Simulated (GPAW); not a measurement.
## A GW chain in GPAW: MgF2 (Sellaite)

Aim: the G0W0 gap of MgF2 (Sellaite) on LDA, step by step.

Program: GPAW 26.7.0. Level of theory: LDA and many-body steps on it, plane waves. Results are calculated unless marked as measured.

## 1. The starting structure

It takes space group P4_2/mnm (No. 136, tetragonal). The conventional cell has a = 4.625 Å, b = 4.625 Å, c = 3.052 Å, α = 90.00°, β = 90.00°, γ = 90.00°. Nearest to Mg lie 6 F at 1.98 to 2.00 Å. Nearest to F lie 3 Mg at 1.98 to 2.00 Å. Farther neighbours and most contacts between anions are not listed.

The cell and positions come from the Crystallography Open Database and are kept as given unless a step says otherwise.

## 2. Ground state

This step: GPAW 26.7.0; DFT, LDA, plane waves, PAW.

The ground-state density comes first.

run.py reads:

```python
import json
import numpy as np
from gpaw.mpi import world
from ase import Atoms
from gpaw import GPAW, PW, FermiDirac

atoms = Atoms(['Mg', 'Mg', 'F', 'F', 'F', 'F'],
    cell=[[4.6250000000, 0.0000000000, 0.0000000000],
      [0.0000000000, 4.6250000000, 0.0000000000],
      [0.0000000000, 0.0000000000, 3.0520000000]],
    scaled_positions=[[0.0000000000, 0.0000000000, 0.0000000000],
      [0.5000000000, 0.5000000000, 0.5000000000],
      [0.3030000000, 0.3030000000, 0.0000000000],
      [0.1970000000, 0.8030000000, 0.5000000000],
      [0.6970000000, 0.6970000000, 0.0000000000],
      [0.8030000000, 0.1970000000, 0.5000000000]],
    pbc=(True, True, True))
calc = GPAW(mode=PW(600),
    xc='LDA',
    kpts={'size': (6, 6, 8), 'gamma': True},
    occupations=FermiDirac(0.001),
    nbands=-9,
    convergence={'density': 1e-6, 'bands': -3},
    maxiter=100,
    txt='gs.txt')
atoms.calc = calc
res = {'energy': atoms.get_potential_energy()}
kpts = calc.get_ibz_k_points()
res['kpts'] = kpts
res['eigenvalues'] = [calc.get_eigenvalues(kpt=k) for k in range(len(kpts))]
res['n_electrons'] = calc.get_number_of_electrons()
calc.write('gs.gpw')

if world.rank == 0:
    with open('result.json', 'w') as f:
        json.dump(res, f, default=lambda x: x.tolist())
```

Command:

```bash
$ mpirun -n 8 gpaw python run.py
```

Numbers of over 12 decimals in the logs are rounded to 6 here.

Log:

```text
__  _  _
 | _ |_)|_||  |
 |__||  | ||/\| - 26.7.0

Input parameters:
  mode=PW(ecut=600.0),
  convergence={'density': 1e-06, 'bands': -3},
  kpts=MonkhorstPack(size=(6, 6, 8), gamma=True),
  maxiter=100,
  nbands=-9,
  occupations=Occupations(name='fermi-dirac', width=0.001, fixmagmom=False),
  xc=XC(name='LDA')
  [... matrices ...]
Diagonalizing LCAO Hamiltonian
Converting LCAO to pw mode
    .----------.
   /|          |
  / |          |
 *  | F        |
 |  .---MgF----.
 | /       F  /
 |/  F       /
 Mg---------*

Atoms  # Å, Bohr magnetons
|   | symbol |        x |        y |        z |    initial magnetic moments |
| 0 |     Mg | 0.000000 | 0.000000 | 0.000000 | ( 0.0000,  0.0000,  0.0000) |
| 1 |     Mg | 2.312500 | 2.312500 | 1.526000 | ( 0.0000,  0.0000,  0.0000) |
| 2 |      F | 1.401375 | 1.401375 | 0.000000 | ( 0.0000,  0.0000,  0.0000) |
| 3 |      F | 0.911125 | 3.713875 | 1.526000 | ( 0.0000,  0.0000,  0.0000) |
| 4 |      F | 3.223625 | 3.223625 | 0.000000 | ( 0.0000,  0.0000,  0.0000) |
| 5 |      F | 3.713875 | 0.911125 | 1.526000 | ( 0.0000,  0.0000,  0.0000) |

Unit cell  # Å
| periodic |        x |        y |        z |  lengths |    angles |
|      yes | 4.625000 | 0.000000 | 0.000000 | 4.625000 | 90.000000 |
|      yes | 0.000000 | 4.625000 | 0.000000 | 4.625000 | 90.000000 |
|      yes | 0.000000 | 0.000000 | 3.052000 | 3.052000 | 90.000000 |

Number of symmetries: 8
Symmetry operations  # r_c * U_cc + t_c -> r_c
|   | kind |            matrix            |
| 0 |  E   |  1, 0, 0,  0, 1, 0,  0, 0, 1 |
| 1 |  σ   |  1, 0, 0,  0, 1, 0,  0, 0,-1 |
| 2 |  σ   |  0, 1, 0,  1, 0, 0,  0, 0, 1 |
| 3 |  C2  |  0, 1, 0,  1, 0, 0,  0, 0,-1 |
| 4 |  σ   |  0,-1, 0, -1, 0, 0,  0, 0, 1 |
| 5 |  C2  |  0,-1, 0, -1, 0, 0,  0, 0,-1 |
| 6 |  C2  | -1, 0, 0,  0,-1, 0,  0, 0, 1 |
| 7 |  i   | -1, 0, 0,  0,-1, 0,  0, 0,-1 |

BZ-sampling:
  Number of BZ points: 288
  Number of IBZ points: 65

  Monkhorst-Pack size: [6, 6, 8]
  Monkhorst-Pack shift: [0.083333, 0.083333, 0.0625]

K-points  # in reciprocal-cell coordinates
|     |                                coordinates |     weight |
|   0 | (  0.00000000,   0.00000000,   0.00000000) | 0.00347222 |
|   1 | (  0.00000000,   0.00000000,   0.12500000) | 0.00694444 |
|   2 | (  0.00000000,   0.00000000,   0.25000000) | 0.00694444 |
|   3 | (  0.00000000,   0.00000000,   0.37500000) | 0.00694444 |
|   4 | (  0.00000000,   0.00000000,   0.50000000) | 0.00347222 |
|   5 | (  0.16666667,  -0.16666667,   0.00000000) | 0.00694444 |
|   6 | (  0.16666667,  -0.16666667,   0.12500000) | 0.01388889 |
|   7 | (  0.16666667,  -0.16666667,   0.25000000) | 0.01388889 |
|   8 | (  0.16666667,  -0.16666667,   0.37500000) | 0.01388889 |
|   9 | (  0.16666667,  -0.16666667,   0.50000000) | 0.00694444 |
| ... |                                            |            |
|  64 | (  0.50000000,   0.50000000,   0.50000000) | 0.00347222 |

Plane wave coefficients: 2200
Cutoff: 600.0 eV

Spin-components: 1 (collinear spins)
Bands:           33
Projectors:      30
Spin-degeneracy: 2
Datatype:        complex128

  Storage: CPU
  Wave functions: 74_165_520 bytes (9_270_690 per core)
  Projectors: 56_186_000 bytes (7_023_250 per core)
  [... matrices ...]
Parallelization:
  kpt:    8
  domain: 1
  band:   1

Density:
  Valence electrons: 48.0
  Components: 1
  Grid points: [27 27 18]
  Charge: 0.0  # |e|

Potential:
  Grid points: [27 27 18]

species:
  Mg:
    name:    Magnesium
    Z:       12.0
    valence: 10
    core:    2
    charge:  0.0  # [|e|]
    compensation charges:
      type: gauss
      rc: 0.33  # [Å]
      lmax: 2
    cutoffs:
      filter: 1.86  # [Å]
      core: 0.54  # [Å]
    projectors
    | kind |    occ | energy [eV] | rcut [Å] |
    |   2s |  2.000 |     -79.291 |    1.090 |
    |   3s |  2.000 |      -4.782 |    1.090 |
    |   2p |  6.000 |     -46.725 |    1.085 |
    |   3p |  0.000 |      -1.374 |    1.085 |
    |    d |        |       0.000 |    1.037 |

    Using partial waves for Mg as LCAO basis

  F:
    name:    Fluorine
    Z:       9.0
    valence: 7
    core:    2
    charge:  0.0  # [|e|]
    compensation charges:
      type: gauss
      rc: 0.20  # [Å]
      lmax: 2
    cutoffs:
      filter: 1.14  # [Å]
      core: 0.74  # [Å]
    projectors
    | kind |    occ | energy [eV] | rcut [Å] |
    |   2s |  2.000 |     -29.647 |    0.635 |
    |   2p |  5.000 |     -11.293 |    0.635 |
    |    s |        |      -2.435 |    0.635 |
    |    p |        |      15.918 |    0.635 |
    |    d |        |       0.000 |    0.635 |

    Using partial waves for F as LCAO basis

Reference energy: -21650.295202  # eV

eigensolver:
  PPCG
  Converge bands: -3
  niter=2

density mixing:
  MSR1-Mixer
  Pratt-step length: 0.05
  Maximum mixing coefficient: 0.75
  Old densities: 10
  SVD Regularization: 0.005
  Good broyden scale: 1.0
  Trust region scale: 1.0
  Backstep threshold: 4.0
  History deletion threshold: 6.0
  Fourier metric: weight=20.0, sigma=0.015

occupation numbers:
  Fermi-Dirac:
    width: 0.0010  # eV

poisson solver:
  ecut: 4800.0  # eV

xc functional:
  name: None

Initialization done in: 3.617 s

convergence criteria:
- Maximum integral of absolute [dens]ity change: 1e-06 electrons / valence electron
- Maximum [total energy] change in last 3 cyles: 0.0005 eV / valence electron
- Maximum integral of absolute [eigenst]ate change: 4e-08 eV^2 / valence electron
maximum number of iterations: 100

SCF iterations
|iter     |     time |      energy | eigst |  dens |
|iter:   1|  |  -36.557458 | +0.59 |       |
|iter:   2|  |  -36.054813 | -0.50 | -1.12 |
|iter:   3|  |  -34.514038 | -0.51 | -1.17 |
|iter:   4|  |  -34.502804 | -2.20 | -1.67 |
|iter:   5|  |  -34.502697c| -2.88 | -1.96 |
|iter:   6|  |  -34.502686c| -4.29 | -3.16 |
|iter:   7|  |  -34.502692c| -5.00 | -3.53 |
|iter:   8|  |  -34.502690c| -5.81 | -4.29 |
|iter:   9|  |  -34.502690c| -6.92 | -4.85 |
|iter:  10|  |  -34.502690c| -7.57c| -5.54 |
|iter:  11|  |  -34.502690c| -8.24c| -6.11c|

Converged in 11 steps
SCF loop duration: 14.387 s (1.308 s/step)
Energy contributions relative to reference atoms: (reference = -21650.295202)
  [... matrices ...]
Energy contributions:
  Kinetic:          32.647778
  Coulomb:         -31.442172
  Zero:              0.562489
  External:          0.000000
  Xc:              -36.270786
  Entropy:          -0.000000
  Spinorbit:         0.000000
  ----------------------------
  Free energy:     -34.502690
  Extrapolated:    -34.502690

dipole moment: (-6.677749, -6.677749, -22.562446)  # |e|*Ang

Fermi level: 1.838
Eigenvalues  # (at kpt = [0.000, 0.000, 0.000])
| band index |      eig [eV] | occ [0-2] |
|          0 |       -70.344 |     2.000 |
|        ... |               |           |
|         16 |        -2.234 |     2.000 |
|         17 |        -2.204 |     2.000 |
|         18 |        -1.539 |     2.000 |
|         19 |        -1.539 |     2.000 |
|         20 |        -1.029 |     2.000 |
|         21 |        -0.618 |     2.000 |
|         22 |        -0.618 |     2.000 |
|         23 |        -0.292 |     2.000 |
|         24 |         6.475 |     0.000 |
[...]
|         28 |        13.751 |     0.000 |
|         29 |        15.183 |     0.000 |
|         30 |        15.302 |     0.000 |
|         31 |        17.811 |     0.000 |
|         32 |        17.829 |     0.000 |

Gap: 6.767 eV
Transition (v -> c):
  (s=0, k=0, n=23, [0.00, 0.00, 0.00]) -> (s=0, k=0, n=24, [0.00, 0.00, 0.00])
No difference between direct/indirect transitions
# Writing to gs.gpw (mode='')
  [... matrices ...]
```

Run time: 21 s. Hardware: 8 MPI ranks of AMD EPYC 7R43, shared host; peak memory 1.5 GiB; 2.7 min of CPU time.

This step gave:

- total energy: -34.50 eV
- gap: 6.767 eV
- k of the valence top: 0, 0, 0
- k of the conduction bottom: 0, 0, 0
- least direct gap: 6.767 eV

The gap is direct, at Γ.

## 3. Bands along the symmetry lines

Levels along a band path, at the cheap level, show where the edges lie and whether the meshes to come will hold them.

run.py reads:

```python
import json
import numpy as np
from gpaw.mpi import world
from gpaw import GPAW

path = [[0.000000, 0.000000, 0.000000],
    [0.000000, 0.062500, 0.000000],
    [0.000000, 0.125000, 0.000000],
    [0.000000, 0.187500, 0.000000],
    [0.000000, 0.250000, 0.000000],
    [0.000000, 0.312500, 0.000000],
    [0.000000, 0.375000, 0.000000],
    [0.000000, 0.437500, 0.000000],
    [0.000000, 0.500000, 0.000000],
    [0.062500, 0.500000, 0.000000],
    [0.125000, 0.500000, 0.000000],
    [0.187500, 0.500000, 0.000000],
    [0.250000, 0.500000, 0.000000],
    [0.312500, 0.500000, 0.000000],
    [0.375000, 0.500000, 0.000000],
    [0.437500, 0.500000, 0.000000],
    [0.500000, 0.500000, 0.000000],
    [0.437500, 0.437500, 0.000000],
    [0.375000, 0.375000, 0.000000],
    [0.312500, 0.312500, 0.000000],
    [0.250000, 0.250000, 0.000000],
    [0.187500, 0.187500, 0.000000],
    [0.125000, 0.125000, 0.000000],
    [0.062500, 0.062500, 0.000000],
    [0.000000, 0.000000, 0.000000],
    [0.000000, 0.000000, 0.062500],
    [0.000000, 0.000000, 0.125000],
    [0.000000, 0.000000, 0.187500],
    [0.000000, 0.000000, 0.250000],
    [0.000000, 0.000000, 0.312500],
    [0.000000, 0.000000, 0.375000],
    [0.000000, 0.000000, 0.437500],
    [0.000000, 0.000000, 0.500000],
    [0.000000, 0.062500, 0.500000],
    [0.000000, 0.125000, 0.500000],
    [0.000000, 0.187500, 0.500000],
    [0.000000, 0.250000, 0.500000],
    [0.000000, 0.312500, 0.500000],
    [0.000000, 0.375000, 0.500000],
    [0.000000, 0.437500, 0.500000],
    [0.000000, 0.500000, 0.500000],
    [0.062500, 0.500000, 0.500000],
    [0.125000, 0.500000, 0.500000],
    [0.187500, 0.500000, 0.500000],
    [0.250000, 0.500000, 0.500000],
    [0.312500, 0.500000, 0.500000],
    [0.375000, 0.500000, 0.500000],
    [0.437500, 0.500000, 0.500000],
    [0.500000, 0.500000, 0.500000],
    [0.437500, 0.437500, 0.500000],
    [0.375000, 0.375000, 0.500000],
    [0.312500, 0.312500, 0.500000],
    [0.250000, 0.250000, 0.500000],
    [0.187500, 0.187500, 0.500000],
    [0.125000, 0.125000, 0.500000],
    [0.062500, 0.062500, 0.500000],
    [0.000000, 0.000000, 0.500000],
    [0.000000, 0.500000, 0.000000],
    [0.000000, 0.500000, 0.062500],
    [0.000000, 0.500000, 0.125000],
    [0.000000, 0.500000, 0.187500],
    [0.000000, 0.500000, 0.250000],
    [0.000000, 0.500000, 0.312500],
    [0.000000, 0.500000, 0.375000],
    [0.000000, 0.500000, 0.437500],
    [0.000000, 0.500000, 0.500000],
    [0.500000, 0.500000, 0.000000],
    [0.500000, 0.500000, 0.062500],
    [0.500000, 0.500000, 0.125000],
    [0.500000, 0.500000, 0.187500],
    [0.500000, 0.500000, 0.250000],
    [0.500000, 0.500000, 0.312500],
    [0.500000, 0.500000, 0.375000],
    [0.500000, 0.500000, 0.437500],
    [0.500000, 0.500000, 0.500000]]
calc = GPAW('gs.gpw').fixed_density(kpts=path,
    symmetry='off',
    nbands=34,
    convergence={'bands': 30},
    txt='bands.txt')
res = {}
kpts = calc.get_ibz_k_points()
res['kpts'] = kpts
res['eigenvalues'] = [calc.get_eigenvalues(kpt=k) for k in range(len(kpts))]
res['n_electrons'] = calc.get_number_of_electrons()

if world.rank == 0:
    with open('result.json', 'w') as f:
        json.dump(res, f, default=lambda x: x.tolist())
```

Command:

```bash
$ mpirun -n 8 gpaw python run.py
```

Log:

```text
Diagonalizing LCAO Hamiltonian
Converting LCAO to pw mode
convergence criteria:
- Maximum integral of absolute [eigenst]ate change: 4e-08 eV^2 / valence electron
maximum number of iterations: 100

SCF iterations
|iter     |     time |      energy | eigst |  dens |
|iter:   1|  |             | +0.74 |       |
|iter:   2|  |             | -0.14 |       |
|iter:   3|  |             | -0.64 |       |
[...]
|iter:  14|  |             | -6.79 |       |
|iter:  15|  |             | -7.35 |       |
|iter:  16|  |             | -7.81c|       |
SCF steps: 16
  __  _  _
 | _ |_)|_||  |
 |__||  | ||/\| - 26.7.0

Input parameters:
  mode=PW(ecut=600.0),
  convergence={'bands': 30},
  gpts=array([27, 27, 18]),
  kpts=KPoints(kpts=array([[0.    , 0.    , 0.    ],
         [0.    , 0.0625, 0.    ],
         [0.    , 0.125 , 0.    ],
         [0.    , 0.1875, 0.    ],
         [0.    , 0.25  , 0.    ],
         [0.    , 0.3125, 0.    ],
         [0.    , 0.375 , 0.    ],
[...]
[0.0625, 0.5   , 0.    ],
[...]
[0.1875, 0.5   , 0.    ],
[...]
[0.3125, 0.5   , 0.    ],
[...]
[0.4375, 0.4375, 0.    ],
[...]
[0.3125, 0.3125, 0.    ],
[...]
[0.1875, 0.1875, 0.    ],
[...]
[0.    , 0.    , 0.0625],
[...]
[0.    , 0.    , 0.1875],
[...]
[0.    , 0.    , 0.3125],
[...]
[0.    , 0.3125, 0.5   ],
[...]
[0.    , 0.4375, 0.5   ],
[...]
[0.3125, 0.5   , 0.5   ],
[...]
[0.4375, 0.5   , 0.5   ],
[...]
[0.1875, 0.1875, 0.5   ],
[...]
[0.0625, 0.0625, 0.5   ],
[...]
[0.5   , 0.5   , 0.25  ],
         [0.5   , 0.5   , 0.3125],
         [0.5   , 0.5   , 0.375 ],
         [0.5   , 0.5   , 0.4375],
         [0.5   , 0.5   , 0.5   ]])),
  maxiter=100,
  nbands=34,
  occupations=Occupations(name='fermi-dirac', width=0.001, fixmagmom=False),
  parallel={},
  symmetry=Symmetry(point_group=False, time_reversal=False),
  xc=XC(name='LDA')
```

Elapsed: 23 s, on 8 MPI ranks; peak memory 1.6 GiB; 3 min of CPU time.

Numbers from this step:

```
gap                        : 6.767 eV
k of the valence top       : 0, 0, 0
k of the conduction bottom : 0, 0, 0
least direct gap           : 6.767 eV
```

The gap is 6.767 eV, as in the run before at this level.

Electronic bands along the path, in eV, zero at the top of the highest filled band:

```
    point  band 21  band 22  band 23  band 24  band 25  band 26  band 27  band 28
        Γ    -0.74    -0.33    -0.33     0.00     6.77    11.85    11.85    13.30
  halfway    -0.85    -0.81    -0.37    -0.15     7.52    10.91    12.24    13.46
        X    -0.99    -0.99    -0.39    -0.39     9.18     9.18    13.09    13.09
  halfway    -1.09    -1.09    -0.53    -0.53     9.68     9.68    12.34    12.34
        M    -0.98    -0.98    -0.80    -0.80    10.90    10.90    10.94    10.94
  halfway    -1.10    -0.89    -0.50    -0.28     8.17    11.29    11.34    13.32
        Γ    -0.74    -0.33    -0.33     0.00     6.77    11.85    11.85    13.30
  halfway    -1.65    -0.53    -0.53    -0.31     8.42    13.09    13.09    13.64
        Z    -1.19    -1.19    -0.88    -0.88    11.50    11.50    14.55    14.55
  halfway    -0.97    -0.97    -0.79    -0.79    11.78    11.78    14.08    14.08
        R    -0.75    -0.75    -0.68    -0.68    12.38    12.38    13.11    13.11
  halfway    -0.73    -0.73    -0.58    -0.58    12.51    12.51    13.12    13.12
        A    -0.62    -0.62    -0.49    -0.49    12.90    12.90    12.95    12.95
  halfway    -0.91    -0.79    -0.72    -0.71    11.95    12.06    13.81    14.16
        Z    -1.19    -1.19    -0.88    -0.88    11.50    11.50    14.55    14.55
jump to X    -0.99    -0.99    -0.39    -0.39     9.18     9.18    13.09    13.09
  halfway    -0.94    -0.94    -0.49    -0.49    10.34    10.34    14.16    14.16
        R    -0.75    -0.75    -0.68    -0.68    12.38    12.38    13.11    13.11
jump to M    -0.98    -0.98    -0.80    -0.80    10.90    10.90    10.94    10.94
  halfway    -0.71    -0.71    -0.64    -0.64    11.73    11.73    11.86    11.86
        A    -0.62    -0.62    -0.49    -0.49    12.90    12.90    12.95    12.95
```

## 4. Empty states on the mesh, 4×4×6 mesh, 158 bands

The sums over transitions need many empty states on a uniform mesh; this step solves for them.

run.py reads:

```python
import json
import numpy as np
from gpaw.mpi import world
from gpaw import GPAW

calc = GPAW('gs.gpw').fixed_density(kpts={'size': (4, 4, 6), 'gamma': True},
    parallel={'domain': 1, 'band': 1},
    txt='nscf.txt')
calc.diagonalize_full_hamiltonian(nbands=158)
calc.write('full.gpw', mode='all')
res = {}
kpts = calc.get_ibz_k_points()
res['kpts'] = kpts
res['eigenvalues'] = [calc.get_eigenvalues(kpt=k) for k in range(len(kpts))]
res['n_electrons'] = calc.get_number_of_electrons()

if world.rank == 0:
    with open('result.json', 'w') as f:
        json.dump(res, f, default=lambda x: x.tolist())
```

Command:

```bash
$ mpirun -n 8 gpaw python run.py
```

Log:

```text
Diagonalizing LCAO Hamiltonian
Converting LCAO to pw mode
convergence criteria:
- Maximum integral of absolute [eigenst]ate change: 4e-08 eV^2 / valence electron
maximum number of iterations: 100

SCF iterations
|iter     |     time |      energy | eigst |  dens |
|iter:   1|  |             | +0.70 |       |
|iter:   2|  |             | -0.27 |       |
|iter:   3|  |             | -0.98 |       |
[...]
|iter:  26|  |             | -6.92 |       |
|iter:  27|  |             | -7.14 |       |
|iter:  28|  |             | -7.59c|       |
SCF steps: 28
  __  _  _
 | _ |_)|_||  |
 |__||  | ||/\| - 26.7.0

Input parameters:
  mode=PW(ecut=600.0),
  convergence={'density': 1e-06, 'bands': -3},
  gpts=array([27, 27, 18]),
  kpts=MonkhorstPack(size=(4, 4, 6), gamma=True),
  maxiter=100,
  nbands=33,
  occupations=Occupations(name='fermi-dirac', width=0.001, fixmagmom=False),
  parallel={'domain': 1, 'band': 1},
  xc=XC(name='LDA')
Matrix size: 2192x2192
# Writing to full.gpw (mode='all')
  [... matrices ...]

timing:  # [seconds]
  Total: 33.043  # ━━━━━━━━━━━━━━━━━━━━━━━━━━━━━━━━━━━━━━━━━━━━━━━━━━━━━━━━━━
```

The job ended after 48 s (8 MPI ranks; peak memory 4.5 GiB; 6.4 min of CPU time).

Numbers from this step:

```yaml
gap: 6.767 eV
k_of_the_valence_top: 0, 0, 0
k_of_the_conduction_bottom: 0, 0, 0
least_direct_gap: 6.767 eV
k_points_computed: 28
lowest_point_of_the_top_converged_band_above_the_valence_top: 88.7252 eV
```

On this mesh the gap is 6.767 eV.

(Continued in part 2 of 2.)

[Paths, hosts, dates, memory and timing lines, banners, echoed tables and standing remarks are left out of the program output.]

[Logs are printed without paths, hosts, clocks, repeated set-up lines and the standing remarks that a program may print on its own settings, such as how far it seeks lower states.]

[Runs of the session that timed out or met a known fault of the program may be left out.]

[Hosts, paths, dates, database ids (printed as entryN), source tags and the programs' standing remarks are cut or masked in the printed files.]
